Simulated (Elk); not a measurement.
**Optical response of BaF2 (Frankdicksonite)**

Aim: the dielectric function of BaF2 (Frankdicksonite), and the optical constants that follow from it.

Method: DFT, PBE, all-electron APW+lo, Dirac cores, scalar-relativistic bands, independent-particle optical response without local fields, in Elk 11.2.3 (patched build).

## (1) Set-up

Symmetry: Fm-3m, No. 225, cubic system. The conventional cell has a = 6.200 Å, b = 6.200 Å, c = 6.200 Å, α = 90.00°, β = 90.00°, γ = 90.00°. Nearest to Ba lie 8 F at 2.68 Å. Nearest to F lie 4 Ba at 2.68 Å. Farther neighbours and most contacts between anions are not listed.

## (2) Ground state

The self-consistent density comes first; it also tells whether there is a gap, which decides the occupations and the need for a Drude term.

This step: DFT, PBE, all-electron APW+lo, Dirac cores, scalar-relativistic bands, ground state (Elk 11.2.3 (patched build)).

Input file elk.in:

```
tasks
  0
  120

xctype
  20

nempty
  14

lorbcnd
  .true.

rgkmax
  7.0

swidth
  0.0018375

maxscl
  100

epsengy
  1e-05

sppath
  './'

avec
  0.000000000000 5.858245472646 5.858245472646
  5.858245472646 0.000000000000 5.858245472646
  5.858245472646 5.858245472646 0.000000000000

atoms
  2
  'Ba.in'
  1
  0.000000000000 0.000000000000 0.000000000000   0.000 0.000 0.000
  'F.in'
  2
  0.750000000000 0.750000000000 0.750000000000   0.000 0.000 0.000
  0.250000000000 0.250000000000 0.250000000000   0.000 0.000 0.000

ngridk
  9 9 9
```

Command:

```sh
OMP_NUM_THREADS=4 elk
```

Numbers of over 12 decimals in the logs are rounded to 6 here.

Output:

```text
┌─────────────────────────┐
│ Elk code version 11.2.3 │
└─────────────────────────┘

All units are atomic (Hartree, Bohr, etc.)

┌─────────────────────────────────────────────────┐
│ Ground-state run starting from atomic densities │
└─────────────────────────────────────────────────┘

Lattice vectors :
   0.000000000       5.858245473       5.858245473
   5.858245473       0.000000000       5.858245473
   5.858245473       5.858245473       0.000000000

Reciprocal lattice vectors :
 -0.5362685241      0.5362685241      0.5362685241
  0.5362685241     -0.5362685241      0.5362685241
  0.5362685241      0.5362685241     -0.5362685241

Unit cell volume      :    402.0987216
Brillouin zone volume :   0.6168888387

Muffin-tin inner radius fraction :   0.1000000000E-01

Nuclei treated as point charges

Species : 1 (Ba)
 parameters loaded from : Ba.in
 name : barium
 nuclear charge    :   -56.00000000
 electronic charge :    56.00000000
 atomic mass :    250331.8071
 muffin-tin radius :    2.800000000
 number of radial points in muffin-tin :   1393
 inner part over the whole radius :   0.9950032293E-02
 number on inner part of muffin-tin    :    996
 approximate nuclear radius :   0.9171481901E-04
 number of mesh points to nuclear radius :    504
 atomic positions (lattice), magnetic fields (Cartesian) :
  1 :   0.00000000  0.00000000  0.00000000    0.00000000  0.00000000  0.00000000

Species : 2 (F)
 parameters loaded from : F.in
 name : fluorine
 nuclear charge    :   -9.000000000
 electronic charge :    9.000000000
 atomic mass :    34631.97045
 muffin-tin radius :    2.000000000
 number of radial points in muffin-tin :    593
 inner part over the whole radius :   0.9949055222E-02
 number on inner part of muffin-tin    :    410
 approximate nuclear radius :   0.5278478738E-04
 number of mesh points to nuclear radius :    175
 atomic positions (lattice), magnetic fields (Cartesian) :
  1 :  -0.25000000 -0.25000000 -0.25000000    0.00000000  0.00000000  0.00000000
  2 :   0.25000000  0.25000000  0.25000000    0.00000000  0.00000000  0.00000000

Total number of atoms per unit cell :    3
Total muffin-tin volume :    158.9729659
 ratio of muffin-tin to unit cell volume :   0.3953580484

Spin treatment :
 spin-unpolarised

Number of Bravais lattice symmetries :   48
Number of crystal symmetries         :   48
Crystal has inversion symmetry
Real symmetric eigensolver will be used

k-point grid :      9     9     9
k-point offset :    0.000000000       0.000000000       0.000000000
k-point set is reduced with full crystal symmetry group
Total number of k-points :       35

Muffin-tin radius times maximum |G+k| :    7.000000000
 using average radius
Maximum |G+k| for APW functions       :    3.088235294
Maximum (1/2)|G+k|²                   :    4.768598616
Maximum |G| for potential and density :    12.00000000
Constant for pseudocharge density :    8
 order of it for each species :   15  15
 order of it for pair densities of each species (exact exchange by exxq0 0: 15) :   15   6
Radial integration step length :    1

G-vector grid sizes :     32    32    32
Number of G-vectors :    11791

Maximum angular momentum used for
 APW functions            :    8
 outer part of muffin-tin :    6
 inner part of muffin-tin :    2

Total nuclear charge    :   -74.00000000
Total core charge       :    40.00000000
Total valence charge    :    34.00000000
Total excess charge     :    0.000000000
Total electronic charge :    74.00000000

Effective Wigner radius, rₛ :    1.090613295

Number of empty states         :     42
Total number of valence states :     60
Total number of core states    :     40

Conduction state local-orbitals added automatically
Third-order local-orbitals added for an l without core states : F
Total number of local-orbitals :    181

Exchange-correlation functional :     20     0     0
 Perdew-Burke-Ernzerhof, Phys. Rev. Lett. 77, 3865 (1996)
 gradient requirement :    1
 generalised gradient approximation (GGA)

Smearing type :    3
 Fermi-Dirac
Smearing width :   0.1837500000E-02
Effective electronic temperature (K) :    580.2366081

Mixing type :    3
 Broyden mixing, J. Phys. A: Math. Gen. 17, L317 (1984)

Kohn-Sham potential initialised from atomic data

┌──────────────────────────────┐
│ Self-consistent loop started │
└──────────────────────────────┘

┌─────────────────┐
│ Loop number : 1 │
└─────────────────┘

Energies :
 Fermi                       :    -0.159552
 sum of occupied eigenvalues :     -5121.4137209837
 electron kinetic            :      8890.8443578186
 core electron kinetic       :      8572.7668622675
 Coulomb                     :     -17010.835668886
 Coulomb potential           :     -13714.928899621
 nuclear-nuclear             :     -721.80803902156
 electron-nuclear            :     -18875.893572912
 Hartree                     :      2586.8659430482
 Madelung                    :     -10153.371219075
 xc potential                :     -297.32917918109
 exchange                    :     -216.06992344929
 correlation                 :     -3.671946
 electron entropic           :    -0.46106015516341E-11
 total energy                :     -8339.7331808440

Density of states at Fermi energy :   0.5440737784E-07
 (states/Hartree/unit cell)

Estimated indirect band gap :   0.3129162074
 from k-point 19 to k-point 1
Estimated direct band gap   :   0.3178064434
 at k-point 1

Charges :
 core                        :    40.00000000
 valence                     :    34.00000000
 interstitial                :    1.993905579
 muffin-tins (core leakage)
  species : 1 (Ba)
   atom 1                    :    53.53364234     (  0.5127128802E-05)
  species : 2 (F)
   atom 1                    :    9.236226038     ( -0.2954245386E-06)
   atom 2                    :    9.236226038     ( -0.2954245386E-06)
 total in muffin-tins        :    72.00609442
 total calculated charge     :    73.99986078
 total charge                :    74.00000000
 error                       :   0.1392237678E-03

┌─────────────────┐
│ Loop number : 2 │
└─────────────────┘

Energies :
 Fermi                       :    -0.156453
 sum of occupied eigenvalues :     -5121.3152849696
 electron kinetic            :      8890.4473655040
 core electron kinetic       :      8572.5820304070
 Coulomb                     :     -17010.777655803
 Coulomb potential           :     -13714.887942773
 nuclear-nuclear             :     -721.80803902156
 electron-nuclear            :     -18875.816313442
 Hartree                     :      2586.8466966603
 Madelung                    :     -10153.333684416
 xc potential                :     -296.87470770061
 exchange                    :     -216.05841121174
 correlation                 :     -3.671886
 electron entropic           :    -0.46090784999276E-11
 total energy                :     -8340.0605872364

Density of states at Fermi energy :   0.5440916072E-07
 (states/Hartree/unit cell)

Estimated indirect band gap :   0.3112175462
 from k-point 19 to k-point 1
Estimated direct band gap   :   0.3160405651
 at k-point 1

Charges :
 core                        :    40.00000000
 valence                     :    34.00000000
 interstitial                :    2.000587932
 muffin-tins (core leakage)
  species : 1 (Ba)
   atom 1                    :    53.53707004     (  0.5124781069E-05)
  species : 2 (F)
   atom 1                    :    9.231171013     ( -0.2954245391E-06)
   atom 2                    :    9.231171013     ( -0.2954245391E-06)
 total in muffin-tins        :    71.99941207
 total calculated charge     :    73.99986117
 total charge                :    74.00000000
 error                       :   0.1388321858E-03

RMS change in Kohn-Sham potential (target) :   0.9343274314     (  0.1000000000E-05)
Absolute change in total energy (target)   :   0.3274063924     (  0.1000000000E-04)

[... 14 loops left out ...]

┌──────────────────┐
│ Loop number : 17 │
└──────────────────┘

Energies :
 Fermi                       :     0.57005980264470E-01
 sum of occupied eigenvalues :     -5110.7120168600
 electron kinetic            :      8888.0399995145
 core electron kinetic       :      8572.3734041226
 Coulomb                     :     -17008.172279932
 Coulomb potential           :     -13712.787712466
 nuclear-nuclear             :     -721.80803902156
 electron-nuclear            :     -18872.490511699
 Hartree                     :      2586.1262707890
 Madelung                    :     -10151.778423699
 xc potential                :     -285.96430390839
 exchange                    :     -215.61156691000
 correlation                 :     -3.669918
 electron entropic           :    -0.45428081725146E-11
 total energy                :     -8339.4137657339

Density of states at Fermi energy :   0.5441758304E-07
 (states/Hartree/unit cell)

Estimated indirect band gap :   0.2521451064
 from k-point 19 to k-point 1
Estimated direct band gap   :   0.2557223585
 at k-point 1

Charges :
 core                        :    40.00000000
 valence                     :    34.00000000
 interstitial                :    2.267480990
 muffin-tins (core leakage)
  species : 1 (Ba)
   atom 1                    :    53.69679047     (  0.5059447744E-05)
  species : 2 (F)
   atom 1                    :    9.017864271     ( -0.2954233280E-06)
   atom 2                    :    9.017864271     ( -0.2954233280E-06)
 total in muffin-tins        :    71.73251901
 total calculated charge     :    73.99987160
 total charge                :    74.00000000
 error                       :   0.1283960167E-03

RMS change in Kohn-Sham potential (target) :   0.7052399212E-08 (  0.1000000000E-05)
Absolute change in total energy (target)   :   0.5373009117E-05 (  0.1000000000E-04)

Convergence targets achieved

┌──────────────────┐
│ Loop number : 18 │
└──────────────────┘

Energies :
 Fermi                       :     0.57005984464856E-01
 sum of occupied eigenvalues :     -5110.7120166759
 electron kinetic            :      8888.0399997023
 core electron kinetic       :      8572.3734042396
 Coulomb                     :     -17008.172279954
 Coulomb potential           :     -13712.787712459
 nuclear-nuclear             :     -721.80803902156
 electron-nuclear            :     -18872.490511713
 Hartree                     :      2586.1262707805
 Madelung                    :     -10151.778423724
 xc potential                :     -285.96430391918
 exchange                    :     -215.61156691149
 correlation                 :     -3.669918
 electron entropic           :    -0.45428071671586E-11
 total energy                :     -8339.4137655694

Density of states at Fermi energy :   0.5441758276E-07
 (states/Hartree/unit cell)

Estimated indirect band gap :   0.2521451041
 from k-point 19 to k-point 1
Estimated direct band gap   :   0.2557223564
 at k-point 1

Charges :
 core                        :    40.00000000
 valence                     :    34.00000000
 interstitial                :    2.267480982
 muffin-tins (core leakage)
  species : 1 (Ba)
   atom 1                    :    53.69679047     (  0.5059447908E-05)
  species : 2 (F)
   atom 1                    :    9.017864272     ( -0.2954229648E-06)
   atom 2                    :    9.017864272     ( -0.2954229648E-06)
 total in muffin-tins        :    71.73251902
 total calculated charge     :    73.99987160
 total charge                :    74.00000000
 error                       :   0.1283960228E-03

┌──────────────────────────────┐
│ Self-consistent loop stopped │
└──────────────────────────────┘

Wrote STATE.OUT
```

It took 13 s on 4 threads of Arm Neoverse V2, shared host; peak memory 0.14 GiB; 42 s of CPU time.

Read-outs, printed or worked out from the files:

```
total energy           : -8339 Ha
Fermi energy           : 1.551 eV
DOS at the Fermi level : 2.00e-9 states/eV/cell
gap on the k-mesh      : 6.861 eV
direct gap on the mesh : 6.959 eV
```

There is a gap, 6.86 eV on this mesh (points off the mesh can give less), so no carriers' term is needed.

## (3) Independent particles

The spectrum is a sum over vertical transitions between filled and empty bands at the fixed density, so many empty bands are needed.

This step: DFT, PBE, all-electron APW+lo, Dirac cores, scalar-relativistic bands, independent-particle optical response without local fields (Elk 11.2.3 (patched build)).

Edit elk.in of step 2 so:

```diff
@@ -1,4 +1,6 @@
 tasks
-  0
-  120
+  121
+
+optcomp
+  1 1
 
@@ -17,9 +19,7 @@
 swidth
-  0.0018375
+  0.0036749
 
-maxscl
-  100
-
-epsengy
-  1e-05
+wplot
+  400 100 0
+  0.0 0.80849
```

Command:

```sh
OMP_NUM_THREADS=4 elk
```

Output:

```text
┌─────────────────────────────────┐
│ Elk code version 11.2.3 started │
└─────────────────────────────────┘

Info(readinput): the functional depends on the density's gradient
 muffin-tin radial points multiplied by    2.00000
 (not where nrmtscf is given)

┌────────────────────┐
│ Current task : 121 │
└────────────────────┘

Info(dielectric):
 dielectric tensor written to EPSILON_ij.OUT
 optical conductivity written to SIGMA_ij.OUT
 for components
  i = 1, j = 1

┌──────────────────┐
│ Elk code stopped │
└──────────────────┘
```

It took 2.2 s on 4 threads; peak memory 0.04 GiB.

Read-outs, printed or worked out from the files:

| Item | Value |
| --- | --- |
| electronic dielectric constant ε∞, mean over x, y and z (by symmetry where fewer were run) | 2.480 |
| main peak of Im epsilon, first axis | 19.60 eV |

The Im ε, E ∥ x has structure finer than the step of the table below, so its rows give means over 1 eV, whole bins alone (the curve runs from 0 to 21.9 eV). Peaks (eV: height): 9.9: 4.3, 10.4: 3.85, 11.9: 2.90, 13.5: 1.67, 15.7: 2.13, 17.5: 4.37, 19.6: 4.37.

Values under the direct gap are tails of Lorentzian lines. Table of Im ε, E ∥ x by photon energy; means over each step:

```
photon energy (eV)  Im ε, E ∥ x
                 1      0.00195
                 2      0.00412
                 3      0.00684
                 4       0.0107
                 5       0.0171
                 6       0.0315
                 7        0.196
                 8        0.813
                 9         1.60
                10         3.77
                11         2.41
                12         2.03
                13         1.18
                14         1.28
                15         1.07
                16         1.66
                17         2.39
                18         3.36
                19         1.75
                20         2.30
                21         1.21
```

Re ε, E ∥ x against photon energy:

photon energy (eV), Re ε, E ∥ x and a bar from the least value:
```
        0       2.48 #####################
        1       2.49 #####################
        2       2.52 #####################
        3       2.57 #####################
        4       2.66 ######################
        5       2.79 #######################
        6       3.02 ########################
        7       3.50 ###########################
        8       3.77 ############################
        9       4.11 ##############################
       10       2.28 ####################
       11       0.86 ############
       12       0.85 ############
       13       1.39 ###############
       14       1.32 ##############
       15       2.07 ###################
       16       1.73 #################
       17       3.41 ##########################
       18       0.32 #########
       19       0.55 ##########
       20      -1.23 
       21      -0.03 #######
```

Refractive index n and extinction k against photon energy:

```csv
photon energy (eV),n,k
0,1.57,0
1,1.58,6.1e-4
2,1.59,0.00129
3,1.60,0.00212
4,1.63,0.00325
5,1.67,0.00503
6,1.74,0.00867
7,1.87,0.0383
8,1.95,0.199
9,2.07,0.402
10,1.87,1.10
11,1.28,0.883
12,1.33,0.967
13,1.24,0.404
14,1.26,0.506
15,1.47,0.316
16,1.46,0.638
17,1.94,0.600
18,1.31,1.18
19,0.945,0.586
20,0.758,1.34
21,0.810,0.830
```

The reflectivity at normal incidence, E ∥ x has structure finer than the step of the table below, so its rows give means over 0.5 eV, whole bins alone (the curve runs from 0 to 21.9 eV). Peaks (eV: height): 9.96: 21.2, 11.94: 16.8, 15.68: 11.1, 18.54: 29.9, 20.19: 42.5, 21.45: 22.7.

Reflectivity at normal incidence, E ∥ x against photon energy; means over each step:

photon energy (eV), reflectivity at normal incidence, E ∥ x (%) and a bar from the least value:
```
      0.5        5.0 #
      1.0        5.0 #
      1.5        5.1 #
      2.0        5.2 #
      2.5        5.3 #
      3.0        5.4 #
      3.5        5.5 #
      4.0        5.7 #
      4.5        6.0 ##
      5.0        6.3 ##
      5.5        6.7 ##
      6.0        7.3 ###
      6.5        8.0 ###
      7.0        9.3 ####
      7.5       10.3 #####
      8.0       11.2 ######
      8.5       11.9 #######
      9.0       13.8 ########
      9.5       18.4 ############
     10.0       19.7 #############
     10.5       18.9 #############
     11.0       14.7 #########
     11.5        8.9 ####
     12.0       14.6 #########
     12.5        8.9 ####
     13.0        4.5 
     13.5        7.6 ###
     14.0        6.0 ##
     14.5        4.2 
     15.0        5.3 #
     15.5        9.4 ####
     16.0        9.1 ####
     16.5        5.9 #
     17.0       13.5 ########
     17.5       22.3 ################
     18.0       22.8 ################
     18.5       26.3 ###################
     19.0       10.8 ######
     19.5       21.4 ###############
     20.0       38.7 ##############################
     20.5       26.2 ###################
     21.0       19.0 #############
     21.5       20.8 ##############
```

The loss function −Im 1/ε at q → 0, E ∥ x has structure finer than the step of the table below, so its rows give means over 1 eV, whole bins alone (the curve runs from 0 to 21.9 eV). Peaks (eV: height): 11.4: 0.443, 12.6: 0.542, 13.7: 0.390, 16.2: 0.375, 18.9: 0.789, 20.6: 0.998, 21.6: 0.982.

Values under the direct gap are tails of Lorentzian lines. Table of loss function −Im 1/ε at q → 0, E ∥ x by energy loss; means over each step:

| energy loss (eV) | loss function −Im 1/ε at q → 0, E ∥ x |
| --- | --- |
| 1 | 3.1e-4 |
| 2 | 6.5e-4 |
| 3 | 0.00103 |
| 4 | 0.00151 |
| 5 | 0.00217 |
| 6 | 0.00340 |
| 7 | 0.0154 |
| 8 | 0.0515 |
| 9 | 0.0727 |
| 10 | 0.170 |
| 11 | 0.353 |
| 12 | 0.364 |
| 13 | 0.374 |
| 14 | 0.359 |
| 15 | 0.206 |
| 16 | 0.282 |
| 17 | 0.150 |
| 18 | 0.297 |
| 19 | 0.497 |
| 20 | 0.430 |
| 21 | 0.821 |

At chosen wavelengths:

```csv
wavelength (nm),n,k,R (%),1/α
1064,1.58,0.001,5.0,118 µm
800,1.58,0.001,5.1,65 µm
532,1.59,0.002,5.2,27 µm
450,1.60,0.002,5.3,19 µm
405,1.61,0.002,5.4,15 µm
365,1.61,0.003,5.5,12 µm
193,1.78,0.012,7.9,1.3 µm
```

Below the direct gap, k and the depth come from the tails of the Lorentzian lines, not from transitions.

## (4) What came out

| Quantity | Value |
| --- | --- |
| electronic dielectric constant ε∞, mean over x, y and z (by symmetry where fewer were run) (independent particles) | 2.48 |
| main peak of Im epsilon, first axis | 19.6 eV |

**Reading.** At this level (PBE, independent particles) BaF2 has ε∞ = 2.48 and n = 1.58 at 1550 nm, and Im ε peaks at 19.6 eV. On the mesh the gap is 6.86 eV and the least direct gap 6.96 eV, so on this mesh the band edges lie at different points. Distinct maxima of Im ε, read by a parabola through the highest points, lie at 9.90 eV (4.3), 10.40 eV (3.9), 17.54 eV (4.4) and 19.60 eV (4.4). Excitons and phonon-assisted transitions are missing, and so are local fields; PBE gaps are as a rule too small, which pulls the onset down and ε∞ up. Spin-orbit coupling is left out although heavy atoms are present. The sum runs over mesh points, so small or evenly spaced maxima can still be ripples of the mesh.

[Machine, clock and banner lines and Python warnings are left out of the logs.]

[Logs are printed without paths, hosts, clocks, repeated set-up lines and the standing remarks that a program may print on its own settings, such as how far it seeks lower states.]

[Hosts, paths, dates, database ids (printed as entryN), source tags and the programs' standing remarks are cut or masked in the printed files.]
